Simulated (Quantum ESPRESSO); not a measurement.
# CaF2 (Fluorite): zone-centre phonons

Which modes does CaF2 (Fluorite) have at the zone centre?

Calculated with Quantum ESPRESSO 7.5; DFT PBE, scalar-relativistic, plane waves, GBRV ultrasoft pseudopotentials.

**What experiment says.**

“Microwave characterisation of CaF2 at cryogenic temperatures using a dielectric resonator technique” (2012, arxiv:1209.0110) reports for CaF2, fluorite, by TE011 dielectric resonator (Bridgman-grown crystal machined into a cylinder, 15 K): static dielectric constant (real relative permittivity at 29.25 GHz, 15 K) 6.483 ± 0.026 [Microwave value at 29.25 GHz; abstract gives 6.484 at 15 K; uncertainty dominated by …].

Most raw output is cut from this account.

## 1. Set-up

Symmetry: Fm-3m, No. 225, cubic system. Conventional cell: a = 5.462 Å, b = 5.462 Å, c = 5.462 Å, α = 90.00°, β = 90.00°, γ = 90.00°. Ca has 8 F at 2.37 Å nearest. Nearest to F lie 4 Ca at 2.37 Å. Farther neighbours and most contacts between anions are not listed.

## 2. A probe with smearing

A cheap run with smearing and empty bands tells whether the crystal has a gap, which decides between fixed occupations and smearing later on.

probe.in

```
&CONTROL
  calculation = 'scf'
  prefix      = 'x'
  outdir      = './tmp'
  pseudo_dir  = './pseudo'
  tprnfor     = .true.
  tstress     = .true.
  verbosity   = 'high'
/
&SYSTEM
  ibrav       = 0
  nat         = 3
  ntyp        = 2
  ecutwfc     = 55.0
  ecutrho     = 440.0
  occupations = 'smearing'
  smearing    = 'gaussian'
  degauss     = 0.01
/
&ELECTRONS
  conv_thr         = 1.0d-07
  mixing_beta      = 0.7
  electron_maxstep = 100
/
ATOMIC_SPECIES
 Ca     40.0780  Ca.upf
 F      18.9984  F.upf
CELL_PARAMETERS angstrom
    -2.731000000    0.000000000    2.731000000
     0.000000000    2.731000000    2.731000000
    -2.731000000    2.731000000    0.000000000
ATOMIC_POSITIONS crystal
 Ca     0.000000000   0.000000000   0.000000000
 F      0.750000000   0.750000000   0.750000000
 F      0.250000000   0.250000000   0.250000000
K_POINTS automatic
 6 6 6 0 0 0
```

Command:

```bash
$ OMP_NUM_THREADS=1 mpirun -n 4 pw.x -nk 4 -in probe.in > probe.out
```

It took 3.5 s on 4 MPI ranks of Arm Neoverse V2, shared host.

Numbers from this step:

| Property | Result |
| --- | --- |
| volume per atom | 13.58 Å³ |
| pressure | 2.015 GPa |
| gap on the k-mesh | 7.290 eV |

A gap of 7.3 eV opens on this mesh, so the crystal is taken as an insulator; the start stands at 2.0 GPa.

## 3. Relaxation

The relaxation runs at a cutoff a fifth above that of the response, since stress converges more slowly with the basis than frequencies do. Forces and stress are brought to rest with tight thresholds.

relax.in

```
&CONTROL
  calculation   = 'vc-relax'
  prefix        = 'x'
  outdir        = './tmp'
  pseudo_dir    = './pseudo'
  tprnfor       = .true.
  tstress       = .true.
  forc_conv_thr = 2.0d-05
  etot_conv_thr = 1.0d-07
  nstep         = 40
/
&SYSTEM
  ibrav       = 0
  nat         = 3
  ntyp        = 2
  ecutwfc     = 66
  ecutrho     = 528.0
  occupations = 'fixed'
  nbnd        = 14
/
&ELECTRONS
  conv_thr         = 1.0d-11
  mixing_beta      = 0.7
  electron_maxstep = 100
/
&IONS
/
&CELL
  press_conv_thr = 0.2
/
ATOMIC_SPECIES
 Ca     40.0780  Ca.upf
 F      18.9984  F.upf
CELL_PARAMETERS angstrom
    -2.731000000    0.000000000    2.731000000
     0.000000000    2.731000000    2.731000000
    -2.731000000    2.731000000    0.000000000
ATOMIC_POSITIONS crystal
 Ca     0.000000000   0.000000000   0.000000000
 F      0.750000000   0.750000000   0.750000000
 F      0.250000000   0.250000000   0.250000000
K_POINTS automatic
 8 8 8 0 0 0
```

Command:

```bash
$ OMP_NUM_THREADS=1 mpirun -n 4 pw.x -nk 4 -in relax.in > relax.out
```

Run time: 41 s. Hardware: 4 MPI ranks.

The steps of the relaxation:

| step | energy less that of the first step (eV) | largest force (eV/Å) | pressure (GPa) | volume (Å³) |
| --- | --- | --- | --- | --- |
| 1 | 0.0000 | 0.0000 | 2.14 | 40.74 |
| 2 | -0.0046 | 0.0000 | 1.21 | 41.18 |
| 3 | -0.0069 | 0.0000 | 0.25 | 41.68 |
| 4 | -0.0070 | 0.0000 | 0.01 | 41.81 |
| 5 | -0.0070 | 0.0000 | 0.00 | 41.81 |
| 6 | -0.0070 | 0.0000 | 0.00 | 41.81 |

| conventional cell, symmetrised | before | after | change |
| --- | --- | --- | --- |
| a (Å) | 5.462 | 5.509 | +0.9 % |
| b (Å) | 5.462 | 5.509 | +0.9 % |
| c (Å) | 5.462 | 5.509 | +0.9 % |
| volume (Å³/atom) | 13.58 | 13.94 | +2.6 % |

Final coordinates:

```xyz
3
Lattice="-2.7547 0.0000 2.7547 0.0000 2.7547 2.7547 -2.7547 2.7547 0.0000" Properties=species:S:1:pos:R:3 pbc="T T T"
Ca    0.0000    0.0000    0.0000
F    -4.1320    4.1320    4.1320
F    -1.3773    1.3773    1.3773
```

The last row of the table of steps is pw.x's closing run on a basis chosen anew for the final cell, so its energy can jump.

Read from the output:

```
volume per atom   : 13.94 Å³
pressure          : 0.001 GPa
gap on the k-mesh : 7.138 eV
```

The volume changes by +2.6 % from the cell with which this run began.

## 4. Self-consistent run for the response

Perturbation theory inherits every error of the wavefunctions, so the threshold is set near the limit of the arithmetic. With a gap, occupations are fixed, which also allows the response to an electric field.

scf.in

```
&CONTROL
  calculation = 'scf'
  prefix      = 'x'
  outdir      = './tmp'
  pseudo_dir  = './pseudo'
  tprnfor     = .true.
  tstress     = .true.
/
&SYSTEM
  ibrav       = 0
  nat         = 3
  ntyp        = 2
  ecutwfc     = 55.0
  ecutrho     = 440.0
  occupations = 'fixed'
  nbnd        = 14
/
&ELECTRONS
  conv_thr         = 1.0d-12
  mixing_beta      = 0.7
  electron_maxstep = 100
/
ATOMIC_SPECIES
 Ca     40.0780  Ca.upf
 F      18.9984  F.upf
CELL_PARAMETERS angstrom
    -2.754689231    0.000000000    2.754689231
     0.000000000    2.754689231    2.754689231
    -2.754689231    2.754689231    0.000000000
ATOMIC_POSITIONS crystal
 Ca     0.000000000   0.000000000   0.000000000
 F      0.750000000   0.750000000   0.750000000
 F      0.250000000   0.250000000   0.250000000
K_POINTS automatic
 8 8 8 0 0 0
```

Command:

```bash
$ OMP_NUM_THREADS=1 mpirun -n 4 pw.x -nk 4 -in scf.in > scf.out
```

Elapsed: 6.8 s, on 4 MPI ranks.

Read from the output:

```yaml
pressure: -0.007000 GPa
```

The cell stands at -0.0070 GPa, close enough for phonons.

## 5. Linear response at Γ

At q = 0 one unit cell holds all displacements; symmetry groups them into irreducible representations that are solved one by one. The response to a field gives ε∞ and the Born charges, which polar modes need.

ph.in

```
phonons
&INPUTPH
  prefix = 'x'
  outdir = './tmp'
  fildyn = 'g.dyn'
  tr2_ph = 1.0d-18
  epsil  = .true.
/
0.000000000000 0.000000000000 0.000000000000
```

Command:

```bash
$ OMP_NUM_THREADS=1 mpirun -n 4 ph.x -nk 4 -in ph.in > ph.out
```

Wall time 2.1 min (4 MPI ranks); 8.2 min of CPU time.

Read from the output:

```
miss of the charge sum rule                                       : 0.003460 e
largest acoustic frequency at the zone centre before the sum rule : 3.15 cm⁻¹
highest optical zone-centre mode (no LO-TO term)                  : 306.1 cm⁻¹
lowest optical zone-centre mode                                   : 229.0 cm⁻¹
mean high-frequency dielectric constant                           : 2.256
largest Born charge in size (third of the trace)                  : 2.362 e
```

Born charge (rows field, columns displacement), before the sum rule (e), principal values of the symmetric part by kind of site:

| atom | atoms with these values | low | middle | high | mean |
| --- | --- | --- | --- | --- | --- |
| Ca1 | 1 | 2.36 | 2.36 | 2.36 | 2.36 |
| F2 | 2 | -1.18 | -1.18 | -1.18 | -1.18 |

In full for F2:

```
-1.18  0.00  0.00
 0.00 -1.18  0.00
 0.00  0.00 -1.18
```

High-frequency dielectric tensor:

```
2.26 0.00 0.00
0.00 2.26 0.00
0.00 0.00 2.26
```

The acoustic modes at Γ come out as far as 3.1 cm⁻¹ from zero, where they should vanish, a small numerical error; the Born charges miss their sum rule by 0.0035 e, which is good.

## 6. Modes with the sum rule

A rigid shift of the crystal must cost nothing, but grids and finite bases break this; the acoustic sum rule is imposed before the matrix is diagonalised again. With Born charges the intensities follow, and the static dielectric tensor.

dynmat.in

```
&INPUT
  fildyn = 'g.dyn'
  asr    = 'simple'
  fileig = 'dynmat.eig'
  lperm  = .true.
/
```

Command:

```bash
$ dynmat.x -in dynmat.in > dynmat.out
```

Elapsed: 0.47 s, on 1 thread.

Numbers from this step:

```yaml
mean_static_dielectric_constant: 8.668
```

Unit eigenvectors of the mass-weighted matrix after the sum rule; no LO-TO term. The modes at Γ (shares of kinetic energy by element, %):

| mode | frequency (cm⁻¹) | symmetry | Ca % | F % |
| --- | --- | --- | --- | --- |
| 1 | 0.0 | acoustic | 51 | 49 |
| 2 | 0.0 | acoustic | 51 | 49 |
| 3 | 0.0 | acoustic | 51 | 49 |
| 4 | 229.0 | T1u | 49 | 51 |
| 5 | 229.0 | T1u | 49 | 51 |
| 6 | 229.0 | T1u | 49 | 51 |
| 7 | 306.0 | T2g | 0 | 100 |
| 8 | 306.0 | T2g | 0 | 100 |
| 9 | 306.0 | T2g | 0 | 100 |

Displacements in mode 4 (229.0 cm⁻¹), the largest set to 1:
```
Ca1  0.00  0.00  0.95
F2   0.00  0.00 -1.00
F3   0.00  0.00 -1.00
```

Displacements in mode 7 (306.0 cm⁻¹), the largest set to 1:
```
Ca1  0.00  0.00  0.00
F2   0.00  0.00  1.00
F3   0.00  0.00 -1.00
```

Degenerate modes summed, no LO-TO term. Lines of the infrared spectrum (strongest = 100):

| position (cm⁻¹) | lines merged | label | IR intensity, relative |
| --- | --- | --- | --- |
| 229 | 3 | T1u | 100 |
| 306 | 3 | T2g | 0.0 |

Static dielectric tensor (ions relaxed, fixed cell):

```
8.67 0.00 0.00
0.00 8.67 0.00
0.00 0.00 8.67
```

The rule moves no optical mode by more than 0.1 cm⁻¹.

## 7. A frozen mode

The atoms are moved along one mode, by 0.015 Å at most in any Cartesian component, and the restoring forces give its frequency without the response code: a check of the response kernel of this functional.

frozen.in, as its differences from scf.in of step 4:

```diff
@@ -6,3 +6,2 @@
   tprnfor     = .true.
-  tstress     = .true.
 /
@@ -18,3 +17,3 @@
 &ELECTRONS
-  conv_thr         = 1.0d-12
+  conv_thr         = 1.0d-11
   mixing_beta      = 0.7
@@ -31,4 +30,4 @@
  Ca     0.000000000   0.000000000   0.000000000
- F      0.750000000   0.750000000   0.750000000
- F      0.250000000   0.250000000   0.250000000
+ F      0.749710337   0.750289663   0.755155597
+ F      0.250289663   0.249710337   0.244844403
 K_POINTS automatic
```

Command:

```bash
$ OMP_NUM_THREADS=1 mpirun -n 4 pw.x -nk 4 -in frozen.in > frozen.out
```

The job ended after 35 s (4 MPI ranks; 2.4 min of CPU time).

Read from the output:

* gap on the k-mesh: 7.134 eV
* frequency from the forces: 306.2 cm⁻¹
* frequency from linear response: 306 cm⁻¹

The forces give 306.2 cm⁻¹ against 306.0 cm⁻¹ from linear response after the sum rule.

## 8. A frozen mode

frozen.in: that of step 7 with these lines changed.

```diff
@@ -29,5 +29,5 @@
 ATOMIC_POSITIONS crystal
- Ca     0.000000000   0.000000000   0.000000000
- F      0.749710337   0.750289663   0.755155597
- F      0.250289663   0.249710337   0.244844403
+ Ca     0.002581282   0.002581282  -0.002581282
+ F      0.747277370   0.747277370   0.752722630
+ F      0.247277370   0.247277370   0.252722630
 K_POINTS automatic
```

The job ended after 9.3 s (4 MPI ranks).

Numbers from this step:

| Item | Value |
| --- | --- |
| gap on the k-mesh | 7.136 eV |
| frequency from the forces | 229.1 cm⁻¹ |
| frequency from linear response | 229 cm⁻¹ |

The forces give 229.1 cm⁻¹ against 229.0 cm⁻¹ from linear response after the sum rule.

## 9. The LO-TO splitting (1 0 0)

A longitudinal polar mode sets up a macroscopic field that stiffens it; the term hangs on the direction from which q goes to zero.

dynmat.in

```
&INPUT
  fildyn = 'g.dyn'
  asr    = 'simple'
  fileig = 'dynmat.eig'
  q(1)   = 1.0
  q(2)   = 0.0
  q(3)   = 0.0
/
```

Command:

```bash
$ dynmat.x -in dynmat.in > dynmat.out
```

The job ended after 0.47 s (1 thread).

This step gave:

```yaml
highest_mode_moved_by_the_lo_to_term: 448.9 cm⁻¹
```

Zone-centre frequencies as printed; negative means imaginary. Modes:

| mode | frequency (cm⁻¹) |
| --- | --- |
| 1 | 0 |
| 2 | 0 |
| 3 | 0 |
| 4 | 229 |
| 5 | 229 |
| 6 | 306.1 |
| 7 | 306.1 |
| 8 | 306.1 |
| 9 | 448.9 |

The field moves one mode, from 229 to 449 cm⁻¹; the others stay.

## 10. Ground state, volume × 0.94

Bonds stiffen under compression, so frequencies follow the volume; the atoms are not relaxed anew.

scf.in: that of step 4 with these lines changed.

```diff
@@ -26,5 +26,5 @@
 CELL_PARAMETERS angstrom
-    -2.754689231    0.000000000    2.754689231
-     0.000000000    2.754689231    2.754689231
-    -2.754689231    2.754689231    0.000000000
+    -2.698455305    0.000000000    2.698455305
+     0.000000000    2.698455305    2.698455305
+    -2.698455305    2.698455305    0.000000000
 ATOMIC_POSITIONS crystal
```

Command:

```bash
$ OMP_NUM_THREADS=1 mpirun -n 4 pw.x -nk 4 -in scf.in > scf.out
```

The job ended after 6.5 s (4 MPI ranks).

Read from the output:

```yaml
volume_per_atom: 13.10 Å³
pressure: 5.517 GPa
gap_on_the_k_mesh: 7.508 eV
```

## 11. Linear response at Γ, volume × 0.94

It starts from a fresh copy of the ground state of step 10.

ph.in: that of step 5 with these lines changed.

```diff
@@ -4,3 +4,3 @@
   outdir = './tmp'
-  fildyn = 'g.dyn'
+  fildyn = 's.dyn'
   tr2_ph = 1.0d-18
```

Command:

```bash
$ OMP_NUM_THREADS=1 mpirun -n 4 ph.x -nk 4 -in ph.in > ph.out
```

It took 2 min on 4 MPI ranks.

This step gave:

- miss of the charge sum rule: 0.003520 e
- largest acoustic frequency at the zone centre before the sum rule: 5.75 cm⁻¹
- highest optical zone-centre mode (no LO-TO term): 336.7 cm⁻¹
- lowest optical zone-centre mode: 270.0 cm⁻¹
- mean high-frequency dielectric constant: 2.295
- largest Born charge in size (third of the trace): 2.374 e

Born charge (rows field, columns displacement), before the sum rule (e), principal values of the symmetric part by kind of site:

| atom | atoms with these values | low | middle | high | mean |
| --- | --- | --- | --- | --- | --- |
| Ca1 | 1 | 2.37 | 2.37 | 2.37 | 2.37 |
| F2 | 2 | -1.19 | -1.19 | -1.19 | -1.19 |

In full for Ca1:

```
2.37 0.00 0.00
0.00 2.37 0.00
0.00 0.00 2.37
```

High-frequency dielectric tensor:

```
2.29 0.00 0.00
0.00 2.29 0.00
0.00 0.00 2.29
```

The highest optical mode without the LO-TO term lies at 336.7 cm⁻¹, and the lowest at 270.0 cm⁻¹.

## 12. Ground state, volume × 0.97

scf.in: that of step 10 with these lines changed.

```diff
@@ -26,5 +26,5 @@
 CELL_PARAMETERS angstrom
-    -2.698455305    0.000000000    2.698455305
-     0.000000000    2.698455305    2.698455305
-    -2.698455305    2.698455305    0.000000000
+    -2.726862185    0.000000000    2.726862185
+     0.000000000    2.726862185    2.726862185
+    -2.726862185    2.726862185    0.000000000
 ATOMIC_POSITIONS crystal
```

Command:

```bash
$ OMP_NUM_THREADS=1 mpirun -n 4 pw.x -nk 4 -in scf.in > scf.out
```

Run time: 6.5 s. Hardware: 4 MPI ranks; 26 s of CPU time.

Numbers from this step:

| Quantity | Value |
| --- | --- |
| volume per atom | 13.52 Å³ |
| pressure | 2.528 GPa |
| gap on the k-mesh | 7.317 eV |

## 13. Zone-centre response, volume × 0.97

It starts from a fresh copy of the ground state of step 12.

ph.in is that of step 11.

Command:

```bash
$ OMP_NUM_THREADS=1 mpirun -n 4 ph.x -nk 4 -in ph.in > ph.out
```

The job ended after 2.1 min (4 MPI ranks).

Read from the output:

- miss of the charge sum rule: 0.003480 e
- largest acoustic frequency at the zone centre before the sum rule: 4.56 cm⁻¹
- highest optical zone-centre mode (no LO-TO term): 320.8 cm⁻¹
- lowest optical zone-centre mode: 249.1 cm⁻¹
- mean high-frequency dielectric constant: 2.275
- largest Born charge in size (third of the trace): 2.367 e

Born charge (rows field, columns displacement), before the sum rule (e), principal values of the symmetric part by kind of site:

| atom | atoms with these values | low | middle | high | mean |
| --- | --- | --- | --- | --- | --- |
| Ca1 | 1 | 2.37 | 2.37 | 2.37 | 2.37 |
| F2 | 2 | -1.18 | -1.18 | -1.18 | -1.18 |

In full for F2:

```
-1.18  0.00  0.00
 0.00 -1.18  0.00
 0.00  0.00 -1.18
```

The highest optical mode without the LO-TO term lies at 320.8 cm⁻¹, -15.9 from the run before, and the lowest at 249.1 cm⁻¹.

(Part 1 of 2 ends here.)

[Host names and launcher messages were left out of these logs when they were recorded.]

[Logs are printed without paths, hosts, clocks, repeated set-up lines and the standing remarks that a program may print on its own settings, such as how far it seeks lower states.]

[Hosts, paths, dates, database ids (printed as entryN), source tags and the programs' standing remarks are cut or masked in the printed files.]
